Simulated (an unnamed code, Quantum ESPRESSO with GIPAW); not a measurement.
## 19F and 7Li NMR of SrLiAlF6, calculated

The task is to compute NMR shifts of SrLiAlF6 site by site and to simulate its spectra.

Program: Quantum ESPRESSO with GIPAW 8.0dev (patched build). Level of theory: DFT, PBEsol, plane-wave PAW (pslibrary 1.0.0 recipes), scalar-relativistic, GIPAW; a patched development version of the program. Results are calculated unless marked as measured.

Most raw output is cut from this account.

## 1. The starting structure

The structure is trigonal, space group P-31c (No. 163). Conventional cell: a = 5.040 Å, b = 5.040 Å, c = 10.247 Å, α = 90.00°, β = 90.00°, γ = 120.00°. Nearest to Sr lie 6 F at 2.41 Å. Nearest to Al lie 6 F at 1.82 Å. Nearest to F lie 1 Al at 1.82 Å and 1 Li at 2.00 Å and 1 Sr at 2.41 Å. Nearest to Li lie 6 F at 2.00 Å. Farther neighbours and most contacts between anions are not listed.

The cell is a computed entry of the Materials Project; it need not be the form that is stable at ambient conditions.

This structure had its atoms relaxed beforehand (DFT, PBEsol, plane-wave PAW (pslibrary 1.0.0 recipes), Quantum ESPRESSO with GIPAW), starting from the database entry, since shieldings follow bond lengths closely.

## 2. The SCF step

GIPAW is a response on top of the ground state, so the wavefunctions come first. Their errors pass straight into the induced current, hence the tight threshold. No empty states are asked for: the response is solved without them. The mesh has a spacing of 0.48 Å⁻¹ at most. The PAW files were made with ld1.x from the pslibrary 1.0.0 recipes, with GIPAW reconstruction switched on (the recipe of F slightly mended, as the packaged one fails to give a sound file).

scf.in

```
&control
  calculation = 'scf'
  prefix = 'x'
  outdir = './tmp/'
  pseudo_dir = './'
/
&system
  ibrav = 0
  nat = 18
  ntyp = 4
  ecutwfc = 55
  ecutrho = 330
  nbnd = 58
/
&electrons
  conv_thr = 1.0d-10
  mixing_beta = 0.7
  electron_maxstep = 100
/
ATOMIC_SPECIES
  Sr 87.620 Sr.pbesol-spn-kjpaw_psl.1.0.0-gipaw.UPF
  Al 26.982 Al.pbesol-n-kjpaw_psl.1.0.0-gipaw.UPF
  F 18.998 F.pbesol-n-kjpaw_psl.1.0.0-gipaw.UPF
  Li 6.940 Li.pbesol-sl-kjpaw_psl.1.0.0-gipaw.UPF
CELL_PARAMETERS angstrom
  5.04037579 0.00000000 0.00000000
  -2.52018790 4.36509348 0.00000000
  0.00000000 0.00000000 10.24660224
ATOMIC_POSITIONS crystal
  Sr 0.00000000 0.00000000 0.50000000
  Sr -0.00000000 0.00000000 -0.00000000
  Al 0.33333333 0.66666667 0.75000000
  Al 0.66666667 0.33333333 0.25000000
  F 0.35730289 0.38421604 0.85189467
  F 0.61578396 0.97308683 0.85189467
  F 0.38421604 0.35730289 0.35189467
  F 0.02691317 0.64269711 0.85189467
  F 0.64269711 0.02691317 0.35189467
  F 0.64269711 0.61578396 0.14810533
  F 0.97308683 0.35730289 0.14810533
  F 0.97308683 0.61578396 0.35189467
  F 0.02691317 0.38421604 0.64810533
  F 0.35730289 0.97308683 0.64810533
  F 0.61578396 0.64269711 0.64810533
  F 0.38421604 0.02691317 0.14810533
  Li 0.66666667 0.33333333 0.75000000
  Li 0.33333333 0.66666667 0.25000000
K_POINTS automatic
  3 3 2 0 0 0
```

The run is started by

```sh
$ mpirun -np 4 pw.x -nk 4 -in scf.in > scf.out
```

It converged in 12 cycles to an estimated accuracy of 2e-12 Ry, on 6 irreducible k-points.

## 3. Magnetic response

The job finds the current that a weak uniform field induces (applied as a long wave, q_gipaw) and the field that this current makes at each nucleus. On atoms with p or d valence electrons much of the paramagnetic part arises close to the nucleus, where the PAW partial waves rebuild the true states. pawproj makes the reconstruction use the PAW data sets' own projectors.

nmr.in

```
&inputgipaw
  job = 'nmr'
  prefix = 'x'
  tmp_dir = './tmp/'
  restart_mode = 'from_scratch'
  verbosity = 'low'
  q_gipaw = 0.01
  spline_ps = .true.
  conv_threshold = 1.0d-11
  use_nmr_macroscopic_shape = .false.
  pawproj(1) = .true.
  pawproj(2) = .true.
  pawproj(3) = .true.
  pawproj(4) = .true.
/
```

The run is started by

```sh
$ mpirun -np 4 gipaw.x -in nmr.in > nmr.out
```

The f-sum rule is met to 0.033 of 105.2 (0.03 %). Converged shieldings require that this miss be small, but a small miss does not prove them. gipaw.x warns that with these symmetry operations the susceptibility and the shape term are unreliable; the other terms are not touched.

From the symmetric part of each tensor, with principal values σ11 ≤ σ22 ≤ σ33: σ_iso is their mean, the span is σ33 − σ11 and the skew 3(σ_iso − σ22)/span. (gipaw.x prints an anisotropy in another convention.)

```
site  atom no.  atoms in cell  σ_iso (ppm)  span (ppm)   skew
  Sr         1              2         3005          67   1.00
  Al         3              2        540.7         2.4  -1.00
   F         5             12        290.4       107.1   0.85
  Li        17              2        81.02        4.37  -1.00
```

The macroscopic shape term is switched off. For a spherical sample the valence susceptibility of this run would add about 8 ppm to every site, a rough estimate, since the susceptibility converges slowly and lacks part of the PAW terms, above all in hexagonal and trigonal cells. Differences within the crystal don't depend on it, but shieldings of different compounds can't be compared to better than a few ppm without it.

An axis of order three or more runs through Sr, Al and Li, so two principal values coincide and the skew is ±1. In this run the largest span is that of F (site symmetry 1), with principal values 252.1, 260.0 and 359.1 ppm.

How the isotropic values are made up (ppm). The core part is that of the free atom's core; bare is the current of the smooth valence states; the last two are what the PAW spheres add to the diamagnetic and the paramagnetic current:

| site | core | bare | reconstruction, dia | reconstruction, para |
| --- | --- | --- | --- | --- |
| Sr | 3439.7 | 112.3 | -26.2 | -521.1 |
| Al | 765.9 | -17.6 | 2.1 | -209.8 |
| F | 305.8 | 89.9 | 43.4 | -148.8 |
| Li | 0.0 | 12.7 | 70.1 | -1.7 |

## 4. Electric field gradients

7Li, 27Al and 87Sr have a quadrupole moment, which couples to the field gradient and broadens the lines. The gradient is a property of the ground-state density and needs no response; it is taken from a second code that counts the whole PAW charge. C_Q = eQV_zz/h, with Q = -0.0401 barn for 7Li, 0.1466 barn for 27Al, 0.305 barn for 87Sr.

This step: DFT, PBEsol, plane-wave PAW, default files (PAW set soft_2), scalar-relativistic, field gradients (unnamed code), on the same atoms.

input.yaml

```yaml
crystal:
  lattice:
    - [5.0403757914, 0.0, 0.0]
    - [-2.5201878957, 4.36509348, 0.0]
    - [0.0, 0.0, 10.24660224]
  atoms:
    - { symbol: Sr, position: [0.0, 0.0, 0.5] }
    - { symbol: Sr, position: [0.0, 0.0, 0.0] }
    - { symbol: Al, position: [0.33333333, 0.66666667, 0.75] }
    - { symbol: Al, position: [0.66666667, 0.33333333, 0.25] }
    - { symbol: F, position: [0.357302888, 0.3842160431, 0.8518946743] }
    - { symbol: F, position: [0.6157839569, 0.9730868349, 0.8518946743] }
    - { symbol: F, position: [0.3842160431, 0.357302888, 0.3518946743] }
    - { symbol: F, position: [0.0269131651, 0.642697112, 0.8518946743] }
    - { symbol: F, position: [0.642697112, 0.0269131651, 0.3518946743] }
    - { symbol: F, position: [0.642697112, 0.6157839569, 0.1481053257] }
    - { symbol: F, position: [0.9730868349, 0.357302888, 0.1481053257] }
    - { symbol: F, position: [0.9730868349, 0.6157839569, 0.3518946743] }
    - { symbol: F, position: [0.0269131651, 0.3842160431, 0.6481053257] }
    - { symbol: F, position: [0.357302888, 0.9730868349, 0.6481053257] }
    - { symbol: F, position: [0.6157839569, 0.642697112, 0.6481053257] }
    - { symbol: F, position: [0.3842160431, 0.0269131651, 0.1481053257] }
    - { symbol: Li, position: [0.66666667, 0.33333333, 0.75] }
    - { symbol: Li, position: [0.33333333, 0.66666667, 0.25] }
kpoints:
  mp_grid: { grid: [4, 4, 2] }
scf:
  occupations: { method: fixed }
hamiltonian:
  xc: pbesol
  pseudopotentials: { kind: paw, frozen_core: stored }
output:
  forces: false
  stress: false
  efg: { quadrupole_moments_barn: { Sr: 0.305, Al: 0.1466, Li: -0.0401 } }
```

The run is started by

```sh
$ dft run input.yaml --threads 4 --pin off --max-ram 16384MiB --backend cpu --events-out ev --progress --plain --runs-dir out
```

Elapsed: 2.8 s, on 4 threads; peak memory 0.74 GiB; 7.6 s of CPU time.

Among nuclei of half-integer spin the second-order effect is largest for 87Sr on Sr (spin 9/2, C_Q -30.05 MHz): at 9.4 T it moves the centre of gravity of the MAS line by -4143 ppm from δ_iso, and by a quarter of that at twice the field, by δ_Q = −(3/40)(C_Q/ν0)²(1 + η²/3)[I(I+1) − 3/4]/[I²(2I−1)²] × 10⁶ ppm with ν0 = 17.4 MHz. A line so broad is out of reach of MAS and is recorded static.

## 5. Sites, surroundings and shifts

A shielding is counted from the bare nucleus and a shift from a reference compound, with the opposite sign. A fitted line does better than one reference, as its slope takes up part of the functional's error. For ¹H and ⁷Li, with little paramagnetic shielding, slope and scatter come mostly from geometry, vibration and the shape term.

Shifts follow from reference lines fitted to measured solids with this functional and these files. 19F: δ = (90.6 − σ) / 1.258, zero at CFCl3, fitted to 14 measured values, from BaF2, BaLiF3, CdF2, InF3, K3YF6, KF, LiF, MgF2 and NaF and others, with a scatter of 7.1 ppm r.m.s. (CaF2, LaF3 and ScF3 fall off this line, as semilocal functionals put their cations' empty d or f shells too low, and are left out), on σ without the shape term; 7Li: δ = (87.45 − σ), zero at aqueous Li+, fitted to 8 measured values, from Li2CO3, Li2O, Li2S, Li2Si2O5, LiBr, LiCl, LiF and LiPF6, with a scatter of 0.96 ppm r.m.s., with σ taken with the shape term of a sphere (7.6 ppm here). Kinds of site that fitted badly were split off after the misses were seen, so the scatter is that of the points kept.

Covalently bonded atoms count as neighbours within 1.18 times the sum of their radii. Otherwise a cation's neighbours lie within 1.2 times its shortest bond (1.3 for large cations, each anion's radius taken off where they differ), and an anion's are the cations that count it.

```
site  atom no.  atoms in cell     surroundings     bonds (Å)  δ_iso (ppm)  C_Q (MHz)   η_Q
  Sr         1              2             SrF6         2.410            -      -30.1  0.00
  Al         3              2             AlF6         1.818            -       0.16  0.00
   F         5             12  bound to AlLiSr  1.82 to 2.41       -158.9          -     -
  Li        17              2             LiF6         1.997        -1.15     -0.003  0.00
```

Simulated spectrum: 19F MAS at 25 kHz, 7.05 T (282.5 MHz), lines broadened by 2 ppm; rigid lattice, with dipolar and J couplings left out. Lines over 1.5 % of the strongest (ppm: area): -70.4: 0.03, -158.9: 1.00, -247.4: 0.02. Spinning sidebands lie 88.5 ppm apart.

Simulated spectrum, 7Li fast MAS, 23.5 T (388.9 MHz), central transition to second order, lines broadened by 0.5 ppm; rigid lattice, with dipolar and J couplings and satellite transitions left out: a single narrow line at -1.15 ppm.

## 6. Summary of results

| Item | Value |
| --- | --- |
| 19F shift | -158.9 ppm |
| 7Li shift | -1.15 ppm |
| 27Al shielding without shape term | 540.7 ppm |
| 27Al size of C_Q | 0.16 MHz |
| 87Sr shielding without shape term | 3005 ppm |
| 87Sr size of C_Q | 30.05 MHz |

19F has one site (bound to AlLiSr), with isotropic shift -158.9 ppm. 7Li has one site (LiF6), with isotropic shift -1.15 ppm. No sound run at another cutoff or mesh is at hand, so convergence rests on the f-sum rule and on experience with these files. The scalar-relativistic files are used with non-relativistic response operators, which weighs most on the heavy atoms' own shieldings. This build of gipaw.x prints that it is not audited and that its numbers are no references by themselves. It also reports spline_ps as false although the input sets it; why was not traced. The field gradients use PAW files made for PBE. Without spin-orbit coupling, gradients at and beside the heavy atoms are unsure. The sphere term behind these shifts is unreliable in hexagonal and trigonal cells, by up to a few ppm.

[Logs are printed without paths, hosts, clocks, repeated set-up lines and the standing remarks that a program may print on its own settings, such as how far it seeks lower states.]

[Hosts, paths, dates, database ids (printed as entryN), source tags and the programs' standing remarks are cut or masked in the printed files.]

[Where no reference line passes its bar on scatter, no shift is given, so a measured shift of this compound may stand uncompared.]
